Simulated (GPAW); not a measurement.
**Na2S (Fm-3m): G0W0 on several meshes in GPAW**

Aim: the GW shift of Na2S (Fm-3m) against the k mesh.

Calculated with GPAW 26.7.0; PBE and many-body steps on it, plane waves.

Most raw output is cut from this account.

The database entry behind the starting cell differs from later determinations by our own check (about 0.15 % long), so it need not match the best structure at ambient conditions.

## Step 1: The starting structure

Symmetry: Fm-3m, No. 225, cubic system. Conventional cell: a = 6.547 Å, b = 6.547 Å, c = 6.547 Å, α = 90.00°, β = 90.00°, γ = 90.00°. Na has 4 S at 2.83 Å nearest. Nearest to S lie 8 Na at 2.83 Å. Farther neighbours and most contacts between anions are not listed.

Structure file:

```cif
data_structure
_symmetry_space_group_name_H-M 'P 1'
_symmetry_Int_Tables_number 1
_cell_length_a 4.6294
_cell_length_b 4.6294
_cell_length_c 4.6294
_cell_angle_alpha 60.000
_cell_angle_beta 60.000
_cell_angle_gamma 60.000
_cell_volume 70.16
loop_
_atom_site_label
_atom_site_type_symbol
_atom_site_fract_x
_atom_site_fract_y
_atom_site_fract_z
_atom_site_occupancy
Na1 Na 0.25000 0.25000 0.25000 1
Na2 Na 0.75000 0.75000 0.75000 1
S3 S 0.00000 0.00000 0.00000 1
```

The cell and positions come from the Crystallography Open Database and are kept as given unless a step says otherwise.

## Step 2: Empty states on the mesh, 4×4×4 mesh, 332 bands

This step: GPAW 26.7.0; DFT, PBE, plane waves, PAW.

The sums over transitions need many empty states on a uniform mesh; this step solves for them.

Contents of run.py:

```python
import json
import numpy as np
from gpaw.mpi import world
from gpaw import GPAW

calc = GPAW('gs.gpw').fixed_density(kpts={'size': (4, 4, 4), 'gamma': True},
    parallel={'domain': 1, 'band': 1},
    txt='nscf.txt')
calc.diagonalize_full_hamiltonian(nbands=332)
calc.write('full.gpw', mode='all')
res = {}
kpts = calc.get_ibz_k_points()
res['kpts'] = kpts
res['eigenvalues'] = [calc.get_eigenvalues(kpt=k) for k in range(len(kpts))]
res['n_electrons'] = calc.get_number_of_electrons()

if world.rank == 0:
    with open('result.json', 'w') as f:
        json.dump(res, f, default=lambda x: x.tolist())
```

On the command line:

```bash
$ mpirun -n 4 gpaw python run.py
```

Run time: 10 s. Hardware: 4 MPI ranks of Arm Neoverse V2, shared host; peak memory 1.4 GiB; 41 s of CPU time.

This step gave:

* gap: 2.490 eV
* k of the valence top: 0, 0, 0
* k of the conduction bottom: 0, 0, 0
* least direct gap: 2.490 eV
* k points computed: 8
* lowest point of the top converged band, above the valence top: 153.6532 eV

On this mesh the gap is 2.490 eV.

## Step 3: 4×4×4

G0W0 replaces the xc potential by the self-energy, built once from these orbitals. Only a window of levels is corrected, while the sums run over the empty bands that the input names.

This step: G0W0 on PBE, plane waves, PAW.

Contents of run.py:

```python
import json
import numpy as np
from gpaw.mpi import world
from gpaw.response.g0w0 import G0W0

gw = G0W0('full.gpw',
    filename='gw',
    kpts=[0],
    bands=(8, 12),
    ecut=96,
    nbands=149,
    integrate_gamma='WS',
    ppa=True)
gw.calculate()
res = {mode: {k: v for k, v in r.items() if k != 'sigma_eskwn'}
       for mode, r in gw.all_results.items()}

if world.rank == 0:
    with open('result.json', 'w') as f:
        json.dump(res, f, default=lambda x: x.tolist())
```

On the command line:

```bash
$ mpirun -n 4 gpaw python run.py
```

It took 29 s on 4 MPI ranks; peak memory 1.2 GiB; 1.9 min of CPU time.

Numbers from this step:

| Quantity | Value |
| --- | --- |
| G0W0 gap on the points computed | 4.066 eV |
| least direct G0W0 gap on the computed points | 4.066 eV |
| Z at the valence top | 0.7766 |
| Z at the conduction bottom | 0.8333 |
| starting gap on the mesh | 2.490 eV |
| k of the valence top | 0, 0, 0 |
| k of the conduction bottom | 0, 0, 0 |

The gap on the mesh goes from 2.49 eV to 4.07 eV, a correction of +1.58 eV.

## Step 4: Empty states on the mesh, 2×2×2 mesh, 159 bands

This step: DFT, PBE, plane waves, PAW.

Contents of run.py:

```python
import json
import numpy as np
from gpaw.mpi import world
from gpaw import GPAW

calc = GPAW('gs.gpw').fixed_density(kpts={'size': (2, 2, 2), 'gamma': True},
    parallel={'domain': 1, 'band': 1},
    txt='nscf.txt')
calc.diagonalize_full_hamiltonian(nbands=159)
calc.write('full.gpw', mode='all')
res = {}
kpts = calc.get_ibz_k_points()
res['kpts'] = kpts
res['eigenvalues'] = [calc.get_eigenvalues(kpt=k) for k in range(len(kpts))]
res['n_electrons'] = calc.get_number_of_electrons()

if world.rank == 0:
    with open('result.json', 'w') as f:
        json.dump(res, f, default=lambda x: x.tolist())
```

On the command line:

```bash
$ mpirun -n 3 gpaw python run.py
```

Elapsed: 6.8 s, on 3 MPI ranks; peak memory 0.91 GiB; 20 s of CPU time.

Numbers from this step:

| Property | Result |
| --- | --- |
| gap | 2.490 eV |
| k of the valence top | 0, 0, 0 |
| k of the conduction bottom | 0, 0, 0 |
| least direct gap | 2.490 eV |
| k points computed | 3 |
| lowest point of the top converged band, above the valence top | 89.4658 eV |

On this mesh the gap is 2.490 eV.

## Step 5: 2×2×2

This step: G0W0 on PBE, plane waves, PAW.

Contents of run.py:

```python
import json
import numpy as np
from gpaw.mpi import world
from gpaw.response.g0w0 import G0W0

gw = G0W0('full.gpw',
    filename='gw',
    kpts=[0],
    bands=(8, 12),
    ecut=96,
    nbands=149,
    integrate_gamma='WS',
    ppa=True)
gw.calculate()
res = {mode: {k: v for k, v in r.items() if k != 'sigma_eskwn'}
       for mode, r in gw.all_results.items()}

if world.rank == 0:
    with open('result.json', 'w') as f:
        json.dump(res, f, default=lambda x: x.tolist())
```

On the command line:

```bash
$ mpirun -n 4 gpaw python run.py
```

It took 7.1 s on 4 MPI ranks; peak memory 1.1 GiB.

Numbers from this step:

```yaml
g0w0_gap_on_the_points_computed: 4.207 eV
least_direct_g0w0_gap_on_the_computed_points: 4.207 eV
z_at_the_valence_top: 0.7768
z_at_the_conduction_bottom: 0.8208
starting_gap_on_the_mesh: 2.490 eV
k_of_the_valence_top: 0, 0, 0
k_of_the_conduction_bottom: 0, 0, 0
```

Against G0W0 in GPAW (4×4×4 mesh, 149 bands, screening to 96 eV, Godby-Needs plasmon pole), the gap moves by +0.141 eV.

## Step 6: Side by side

Times are wall times on 4 MPI ranks of Arm Neoverse V2, shared host, good to a factor of about two.

```csv
run,mesh,bands,screening cutoff (eV),DFT gap (eV),gap on the mesh (eV),direct (eV),time
4×4×4,4×4×4,149,96,2.490,4.066,4.066,29 s
2×2×2,2×2×2,149,96,2.490,4.207,4.207,7.1 s
```

## Step 7: Outcome

| Item | Value |
| --- | --- |
| 4×4×4 | 4.066 eV |
| 2×2×2 | 4.207 eV |
| known limits | not at the basis limit; coarse k mesh |

2×2×2: +0.141 eV against 4×4×4. Bands and cutoff are finite, so the gap is not at the basis limit. The miss can reach some tenths of an eV and take either sign; the mesh is an error of its own. These stock PAW sets were not made for GW. In the G0W0 runs levels were corrected at 1 k point alone, so a gap called «on the mesh» is the least over those, and an edge elsewhere would be missed.

[Paths, hosts, dates, memory and timing lines, banners, echoed tables and standing remarks are left out of the program output.]

[Logs are printed without paths, hosts, clocks, repeated set-up lines and the standing remarks that a program may print on its own settings, such as how far it seeks lower states.]

[Runs of the session that timed out or met a known fault of the program may be left out.]

[Hosts, paths, dates, database ids (printed as entryN), source tags and the programs' standing remarks are cut or masked in the printed files.]
